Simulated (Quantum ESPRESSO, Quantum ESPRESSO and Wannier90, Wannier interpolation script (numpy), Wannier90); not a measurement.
## HfCo: anisotropy of the anomalous Hall effect

The moments of HfCo are set along different axes. Does the Hall vector follow them, and does its size change?

Program: Quantum ESPRESSO and Wannier90. Level of theory: PBE, plane waves, spinors with spin–orbit coupling; Wannier interpolation. Results are calculated unless marked as measured.

## Step 1: Starting point

The structure is cubic, space group Pm-3m (No. 221). Conventional cell: a = 3.164 Å, b = 3.164 Å, c = 3.164 Å, α = 90.00°, β = 90.00°, γ = 90.00°. Nearest to Hf lie 8 Co at 2.74 Å. Nearest to Co lie 8 Hf at 2.74 Å. Farther neighbours are not listed.

The cell is taken from the Crystallography Open Database. 

## Step 2: Self-consistent run, Quantum ESPRESSO

Without spin–orbit coupling the anomalous Hall conductivity of a collinear magnet vanishes, so the run uses two-component states. It also sets the energy scale for the windows of the Wannier step. With the coupling on, the direction of the moments lowers the symmetry and decides which components may be finite.

Starting order: parallel moments, majority spin along (0.00, 0.00, 1.00).

Contents of scf.in:

```
&control
  calculation = 'scf', prefix = 'w', outdir = './tmp', pseudo_dir = './pseudo'
/
&system
  ibrav = 0, nat = 2, ntyp = 2
  ecutwfc = 82
  occupations = 'smearing', smearing = 'fd', degauss = 0.003675
  nbnd = 55
  noncolin = .true., lspinorb = .true.
  starting_magnetization(2) = 0.176, angle1(2) = 0.0000, angle2(2) = 0.0000
/
&electrons
  conv_thr = 1e-09, mixing_beta = 0.4, mixing_mode = 'plain', electron_maxstep = 100
/
CELL_PARAMETERS angstrom
 3.16400000 0.00000000 0.00000000
 0.00000000 3.16400000 0.00000000
 0.00000000 0.00000000 3.16400000
ATOMIC_SPECIES
 Hf 1.0 Hf.upf
 Co 1.0 Co.upf
ATOMIC_POSITIONS crystal
 Hf 0.50000000 0.50000000 0.50000000
 Co 0.00000000 0.00000000 0.00000000
K_POINTS automatic
 7 7 7 0 0 0
```

Launch:

```sh
$ OMP_NUM_THREADS=1 mpirun -n 4 pw.x -nk 4 -in scf.in > scf.out
```

What it wrote:

```text
[excerpt: banner, timings and solver notes left out]
Program PWSCF v.7.5 starts
     bravais-lattice index     =            0
     lattice parameter (alat)  =       5.9791  a.u.
     unit-cell volume          =     213.7500 (a.u.)^3
     number of atoms/cell      =            2
     number of atomic types    =            2
     number of electrons       =        29.00
     number of Kohn-Sham states=           55
[...]
Called by *egterg:
     Called by h_psi:
                                        0.00s GPU  (     523 calls)
     General routines
     Parallel routines
=------------------------------------------------------------------------------=
   JOB DONE.
=------------------------------------------------------------------------------=
=------------------------------------------------------------------------------=
   JOB DONE.
=------------------------------------------------------------------------------=
[key lines of the parts left out:]
total magnetization       =    -0.00     0.00     0.79 Bohr mag/cell
!    total energy              =    -419.16157235 Ry
the Fermi energy is    17.1427 ev
convergence has been achieved in  14 iterations
```

It took 38 s on 4 MPI ranks of AMD EPYC 9R14 (Zen 4), shared host; 2.5 min of CPU time.

Numbers from this step:

```yaml
fermi_energy: 17.14 eV
magnetization: 0, 0, 0.79 μB
absolute_magnetization: 1.06 μB
```

The run ends ferromagnetic, in the typed pattern.

## Step 3: Non-self-consistent run

This interface needs every point of a uniform mesh, without symmetry, and many empty states for the outer window.

Contents of nscf.in:

```
&control
  calculation = 'nscf', prefix = 'w', outdir = './tmp', pseudo_dir = './pseudo', verbosity = 'low'
/
&system
  ibrav = 0, nat = 2, ntyp = 2
  ecutwfc = 82
  occupations = 'smearing', smearing = 'fd', degauss = 0.003675
  nbnd = 90
  noncolin = .true., lspinorb = .true.
  starting_magnetization(2) = 0.176, angle1(2) = 0.0000, angle2(2) = 0.0000
  nosym = .true., noinv = .true.
/
&electrons
  conv_thr = 1e-09, mixing_beta = 0.4, mixing_mode = 'plain', electron_maxstep = 100, diago_full_acc = .true.
/
CELL_PARAMETERS angstrom
 3.16400000 0.00000000 0.00000000
 0.00000000 3.16400000 0.00000000
 0.00000000 0.00000000 3.16400000
ATOMIC_SPECIES
 Hf 1.0 Hf.upf
 Co 1.0 Co.upf
ATOMIC_POSITIONS crystal
 Hf 0.50000000 0.50000000 0.50000000
 Co 0.00000000 0.00000000 0.00000000
K_POINTS crystal
64
 0.0000000000 0.0000000000 0.0000000000 0.01562500
 0.0000000000 0.0000000000 0.2500000000 0.01562500
 0.0000000000 0.0000000000 0.5000000000 0.01562500
 ... (the rest of the uniform mesh)
```

Launch:

```sh
$ OMP_NUM_THREADS=1 mpirun -n 4 pw.x -nk 4 -in nscf.in > nscf.out
```

What it wrote:

```text
[excerpt: banner, timings and solver notes left out]
[banner, memory and clock lines left out]
     bravais-lattice index     =            0
     lattice parameter (alat)  =       5.9791  a.u.
     unit-cell volume          =     213.7500 (a.u.)^3
     number of atoms/cell      =            2
     number of atomic types    =            2
     number of electrons       =        29.00
     number of Kohn-Sham states=           90
     kinetic-energy cutoff     =      82.0000  Ry
     charge density cutoff     =     328.0000  Ry
[...]
39.0849  39.1436  44.0073  44.0372  44.1036  44.1345  44.8183  44.8880
    46.2163  46.2511  46.5307  46.5644  46.9814  47.0029  48.6928  48.7344
    52.5482  52.5567  52.5856  52.5942  56.1580  56.2065  56.3242  56.3743
    58.6541  58.7417  59.1122  59.1206  59.2746  59.2874  61.0439  61.0834
    62.0417  62.0671
     the Fermi energy is    17.1411 ev
     (compare with:    17.1427 eV, computed in scf)
     XML data file, pseudopotentials, collected wavefunctions
                                        0.00s GPU  (     625 calls)
                                        0.00s GPU  (     625 calls)
```

It took 63 s on 4 MPI ranks; 4.2 min of CPU time.

## Step 4: Overlaps, projections and spin matrices

Overlaps between neighbouring points give spreads and the position operator; the spin matrices serve the spin current.

Contents of pw2wan.in:

```
&inputpp
  outdir = './tmp', prefix = 'w', seedname = 'w'
  write_mmn = .true., write_amn = .true., write_spn = .true., spn_formatted = .true.
/
```

Launch:

```sh
$ OMP_NUM_THREADS=1 mpirun -n 4 pw2wannier90.x -in pw2wan.in > pw2wannier90.out
```

What it wrote:

```text
[excerpt: banner, timings and solver notes left out]
[banner, memory and clock lines left out]
     Reading nscf_save data
     ./tmp/w.save/
     IMPORTANT: XC functional enforced from input :
     Exchange-correlation= PBE
                           (   1   4   3   4   0   0   0)
     Any further DFT definition will be discarded
     Please, verify this is what you really want
     Reading collected, re-writing distributed wavefunctions
      Spin CASE ( non-collinear )
  Wannier mode is: standalone
  -----------------
  *** Reading nnkp
  -----------------
[...]
0.500000    0.500000    0.500000  1  1  1    1.000000
[... cut ...]
  *** Compute  A projections
  Number of local k points =       64
  AMN calculated
  ---------------
  *** Compute  M
  ---------------
  Number of local k points =       64
  MMN calculated
  ------------------
  *** Compute  Spin
  ------------------
  Number of local k points =       64
  SPIN calculated
  *** Orbital terms are not computed
  *** SHC terms are not computed
  ----------------
  *** Write bands
  ----------------
  *** Plot info is not printed
  *** Parity info is not printed
  ------------
  *** Stop pp
  ------------
     Internal routines:
     Internal routines:
```

It took 17 s on 4 MPI ranks; 67 s of CPU time.

## Step 5: Wannier90

The subspace is chosen for smoothness across the zone with the frozen states kept; with no localisation steps the functions are the projections of the trial orbitals on that subspace.

Contents of w.win:

```
num_wann = 36
num_bands = 74
exclude_bands = 1-16
dis_win_max = 58.45
dis_froz_max = 20.14
dis_num_iter = 40
dis_conv_tol = 1e-7
dis_mix_ratio = 0.8
num_iter = 0
conv_tol = 1e-6
conv_window = 4
num_print_cycles = 50
guiding_centres = true
spinors = true
spn_formatted = true
write_u_matrices = true
begin projections
f=0.500000,0.500000,0.500000:s;p;d
f=0.000000,0.000000,0.000000:s;p;d
end projections
begin unit_cell_cart
ang
 3.16400000 0.00000000 0.00000000
 0.00000000 3.16400000 0.00000000
 0.00000000 0.00000000 3.16400000
end unit_cell_cart
begin atoms_frac
Hf 0.50000000 0.50000000 0.50000000
Co 0.00000000 0.00000000 0.00000000
end atoms_frac
mp_grid = 4 4 4
begin kpoints
 0.0000000000 0.0000000000 0.0000000000
 0.0000000000 0.0000000000 0.2500000000
 0.0000000000 0.0000000000 0.5000000000
 ... (the rest of the uniform mesh)
end kpoints
```

Launch:

```sh
$ OMP_NUM_THREADS=1 mpirun -n 4 wannier90.x w > wannier90.out
```

What it wrote:

```text
[excerpt: banners, tables of k-points and intermediate centres left out]
                                    SYSTEM
                                    ------
                              Lattice Vectors (Ang)
                    a_1     3.164000   0.000000   0.000000
                    a_2     0.000000   3.164000   0.000000
                    a_3     0.000000   0.000000   3.164000
                   Unit Cell Volume:      31.67447  (Ang^3)
                        Reciprocal-Space Vectors (Ang^-1)
                    b_1     1.985836   0.000000   0.000000
[...]
 All done: wannier90 exiting
```

Wannier90's subspace iteration was stopped at its cap, which is common practice; the check of the interpolation is the first test of the model.

Read from the output:

* gauge-invariant spread: 28.52 Å²
* diagonal spread: 7.06e-4 Å²
* off-diagonal spread: 21.74 Å²
* total spread: 50.26 Å²

## Step 6: Berry-phase sums

Now the model is summed over the zone. Several meshes show the convergence; the finer ones use the symmetry of the state to skip equivalent points.

A script takes Wannier90's subspace and gauge as they are, with no iterations of its own, and reads the exact spin matrices. Pairs of states closer than 0.02 eV are damped in the spin and orbital sums (the key broadening serves the optics alone). Meshes are rounded to multiples of the Wannier mesh, and the results are averaged over the point group, which imposes its zeros and equalities. The key l_leaves_out drops the listed p shells from the orbital operator. Vectors are given as (σ_yz, σ_zx, σ_xy). The axis is that of the majority spin, which the programs print as a positive magnetization (up less down electrons); the magnetic moment of electrons points against their spin, so papers that count along it give the other sign.

Contents of berry.in:

```
seed = w
model = wannier90
reduce_mesh = true
fermi_energy = 17.14271
temperature = 200
threads = 4
electrons = 13
moments = -0.000 -0.000 -0.050  -0.000 -0.000 0.920
meshes = 32 32 32  68 68 68  100 100 100
outer_window = 8.66 58.45
frozen_window = 8.66 20.14
l_leaves_out = 2 5  # p shells of the metals
broadening = 0.1
plane = -0.5 -0.0 -0.5  1 0 0  0 0 1
plane_points = 61
node_window = 0.2
node_mesh = 14
```

Launch:

```sh
$ python berry.py berry.in
```

What it wrote:

```text
Wannier interpolation of Berry-phase quantities

 bands 74, functions 36, k-points 64 (4 4 4), neighbours 6
 states in the outer window: 64 to 72; frozen: 16 to 22
 subspace: Omega_I = 28.5191 A^2 [...]; least singular value of the projections 5.21e-02; [...]; share on the trial orbitals 0.9606
 total spread 50.2563 A^2
   n      centre (A)                     spread (A^2)
   1    1.5820    1.5820    1.5820     2.2990
   2    1.5820    1.5820    1.5820     2.2964
   3    1.5820    1.5820    1.5820     2.4020
   4    1.5820    1.5820    1.5820     2.3943
   5    1.5820    1.5820    1.5820     2.4020
   6    1.5820    1.5820    1.5820     2.3943
[...]
sums are averaged over 16 operations of the point group (8 with time reversal)
 Fermi level of the model for 13 electrons at 200 K: 17.0971 eV (-46 meV from the typed one)
 model ready after 9 s

 anomalous Hall conductivity at the Fermi level (S/cm)
   mesh            T = 0: yz          zx          xy    |  T: yz          zx          xy       seconds   points summed
   32   32   32          0.0         0.0        57.1  |         0.0         0.0       148.9      15.0     32768
   68   68   68          0.0         0.0       246.8  |         0.0         0.0       348.3      13.4     25920
  100  100  100          0.0         0.0       291.6  |         0.0         0.0       240.9      37.2     75712
 mesh 32 32 32: spin Hall z:xy x:yz y:zx     413.2     529.1     433.7; orbital    2712.2    2763.5    2773.5; Nernst   0.000   0.000  -1.151
 mesh 68 68 68: spin Hall z:xy x:yz y:zx     448.4     531.1     430.0; orbital    2720.5    2774.5    2774.7; Nernst   0.000   0.000  -3.607
 mesh 100 100 100: spin Hall z:xy x:yz y:zx     434.0     511.4     410.1; orbital    2730.2    2777.5    2765.0; Nernst   0.000   0.000  -2.275
 largest part removed by the averaging on the shifted mesh 32 32 32 (noise of model and mesh): ahc 12, shc 52, ohc 53

 at the Fermi level, T = 200 K: states below 13.000, density of states 1.600 /eV a cell
 anomalous Nernst conductivity yz zx xy (A/(m K)):     0.000     0.000    -2.275
 plasma energies xx yy zz (eV):    4.618    4.618    4.675
 spin moment of the model (muB):    0.000    0.000    0.845
 orbital moment about the atoms (muB):   0.0000   0.0000   0.0687
 spin Hall conductivity ((hbar/e) S/cm); rows current, columns field
   x         0.0        0.0        0.0
             0.0        0.0      511.4
             0.0     -410.1        0.0
   y         0.0        0.0     -511.4
             0.0        0.0        0.0
           410.1        0.0        0.0
   z         0.0      434.0        0.0
          -434.0        0.0        0.0
             0.0        0.0        0.0
 orbital (atom-centred) Hall conductivity ((hbar/e) S/cm); rows current, columns field
   x         0.0        0.0        0.0
             0.0        0.0     2777.5
             0.0    -2765.0        0.0
   y         0.0        0.0    -2777.5
             0.0        0.0        0.0
          2765.0        0.0        0.0
   z         0.0     2730.2        0.0
         -2730.2        0.0        0.0
             0.0        0.0        0.0
[...]
curvature map on 61 x 61 points: largest |Omega| x y z (A^2)       32.0        0.0       17.8

 touching points of neighbouring bands within 0.2 eV: 40 found (4 s; the search isn't exhaustive)
    k (fractional)              lower band  E-EF (eV)  Chern number
  -0.4908  -0.4908  -0.5000       15      -0.079 line or unresolved
   0.4908   0.4908  -0.5000       15      -0.079 line or unresolved
   0.3101   0.2972   0.3103       13       0.058 line or unresolved
  -0.1345   0.0365   0.5000       14      -0.010 line or unresolved
   0.0365  -0.1345   0.5000       14      -0.010 line or unresolved
   0.5000   0.0000  -0.1358       14      -0.039 line or unresolved
   0.0000   0.5000  -0.1358       14      -0.039 line or unresolved
  -0.4525  -0.1516   0.0000       14       0.096 line or unresolved
  -0.1516  -0.4525   0.0000       14       0.096 line or unresolved
   0.0000  -0.5000   0.1358       14      -0.039 line or unresolved
   0.5000   0.0000   0.1358       14      -0.039 line or unresolved
   0.1351   0.0244   0.5000       14      -0.027 line or unresolved
   0.0244   0.1351   0.5000       14      -0.027 line or unresolved
  -0.3568   0.0000   0.0678       13      -0.143 line or unresolved
   0.0000  -0.3568   0.0678       13      -0.143 line or unresolved
   0.2670   0.2430   0.5000       14       0.073 line or unresolved
   0.2430   0.2670   0.5000       14       0.073 line or unresolved
   0.1153   0.1002   0.5000       14       0.102 line or unresolved
   0.1743  -0.5000   0.3661       14       0.053 line or unresolved
   0.5000   0.1743   0.3661       14       0.053 line or unresolved
  -0.4075  -0.4869   0.0000       12      -0.057 line or unresolved
  -0.4869  -0.4075   0.0000       12      -0.057 line or unresolved
  -0.4908   0.4908   0.5000       15      -0.079 line or unresolved
   0.4908  -0.4908  -0.5000       15      -0.079 line or unresolved
  -0.3799   0.5000   0.1661       14       0.051 line or unresolved
  -0.5000  -0.3799   0.1661       14       0.051 line or unresolved
  -0.0700  -0.4987   0.5000       12       0.008 line or unresolved
  -0.4987  -0.0700   0.5000       12       0.008 line or unresolved
  -0.3568   0.0000  -0.0678       13      -0.143 line or unresolved
   0.0000  -0.3568  -0.0678       13      -0.143 line or unresolved
   0.1542  -0.4964  -0.5000       14      -0.036 line or unresolved
  -0.4964   0.1542  -0.5000       14      -0.036 line or unresolved
   0.4975   0.0686  -0.5000       12       0.015 line or unresolved
   0.0686   0.4975   0.5000       12       0.015 line or unresolved
   0.2347  -0.2765  -0.5000       14       0.072 line or unresolved
  -0.2765   0.2347  -0.5000       14       0.072 line or unresolved
   0.5000   0.1743  -0.3661       14       0.053 line or unresolved
   0.1743   0.5000  -0.3661       14       0.053 line or unresolved
  -0.1547  -0.4966   0.5000       14      -0.041 line or unresolved
  -0.4966  -0.1547   0.5000       14      -0.041 line or unresolved

 done after 82 s
```

Run time: 82 s. Hardware: 4 threads; peak memory 0.36 GiB; 5 min of CPU time.

The model could not be held against a path, so its sums are not taken as properties.

Numbers from this step:

```yaml
least_singular_value_of_the_projections: 0.05212
```

## Step 7: SCF on spinors, Quantum ESPRESSO

The moments are set along another axis, and the chain is run anew.

Starting order: parallel moments, majority spin along (0.58, 0.58, 0.58).

scf.in, as its differences from that of step 2:

```diff
@@ -9,3 +9,3 @@
   noncolin = .true., lspinorb = .true.
-  starting_magnetization(2) = 0.176, angle1(2) = 0.0000, angle2(2) = 0.0000
+  starting_magnetization(2) = 0.176, angle1(2) = 54.7356, angle2(2) = 45.0000
 /
```

Launch:

```sh
$ OMP_NUM_THREADS=1 mpirun -n 4 pw.x -nk 4 -in scf.in > scf.out
```

What it wrote:

```text
[excerpt: banner, timings and solver notes left out]
[banner, memory and clock lines left out]
     bravais-lattice index     =            0
     lattice parameter (alat)  =       5.9791  a.u.
     unit-cell volume          =     213.7500 (a.u.)^3
     number of atoms/cell      =            2
     number of atomic types    =            2
     number of electrons       =        29.00
[...]
xc contribution           =     -84.67351868 Ry
     ewald contribution        =    -260.19658251 Ry
     total magnetization       =     0.45     0.45     0.45 Bohr mag/cell
     absolute magnetization    =     1.06 Bohr mag/cell
     convergence has been achieved in  14 iterations
     XML data file, charge density, pseudopotentials, collected wavefunctions
                                        0.00s GPU  (     648 calls)
                                        0.00s GPU  (     648 calls)
[key lines of the parts left out:]
!    total energy              =    -419.16156553 Ry
the Fermi energy is    17.1433 ev
```

Wall time 44 s (4 MPI ranks).

Read from the output:

* Fermi energy: 17.14 eV
* magnetization: 0.45, 0.45, 0.45 μB
* absolute magnetization: 1.06 μB

The run ends ferromagnetic, in the typed pattern.

## Step 8: Wannier90

Wannier90 is run for this member, with no localisation steps.

w.win, as its differences from that of step 5:

```diff
@@ -3,3 +3,3 @@
 exclude_bands = 1-16
-dis_win_max = 58.45
+dis_win_max = 58.46
 dis_froz_max = 20.14
```

Launch:

```sh
$ OMP_NUM_THREADS=1 mpirun -n 4 wannier90.x w > wannier90.out
```

What it wrote:

```text
[excerpt: banners, tables of k-points and intermediate centres left out]
                                    SYSTEM
                                    ------
                              Lattice Vectors (Ang)
                    a_1     3.164000   0.000000   0.000000
                    a_2     0.000000   3.164000   0.000000
                    a_3     0.000000   0.000000   3.164000
                   Unit Cell Volume:      31.67447  (Ang^3)
                        Reciprocal-Space Vectors (Ang^-1)
                    b_1     1.985836   0.000000   0.000000
[...]
 All done: wannier90 exiting
```

Wannier90's subspace iteration was stopped at its cap, which is common practice; the check of the interpolation is the first test of the model.

This step gave:

```
gauge-invariant spread : 28.51 Å²
diagonal spread        : 7.07e-4 Å²
off-diagonal spread    : 21.73 Å²
total spread           : 50.24 Å²
```

(Continued in part 2 of 2.)

[Logs and program files are shortened in this print: banners, set-up blocks, solver, clock and traceback lines can be left out without a mark of their own.]

[Logs are printed without paths, hosts, clocks, repeated set-up lines and the standing remarks that a program may print on its own settings, such as how far it seeks lower states.]

[Hosts, paths, dates, database ids (printed as entryN), source tags and the programs' standing remarks are cut or masked in the printed files.]

[Where a cell is said to come from a database of computed structures, the database is the Materials Project.]

[Lattice constants of own cells that a recipe calls measured were typed without a cited source.]
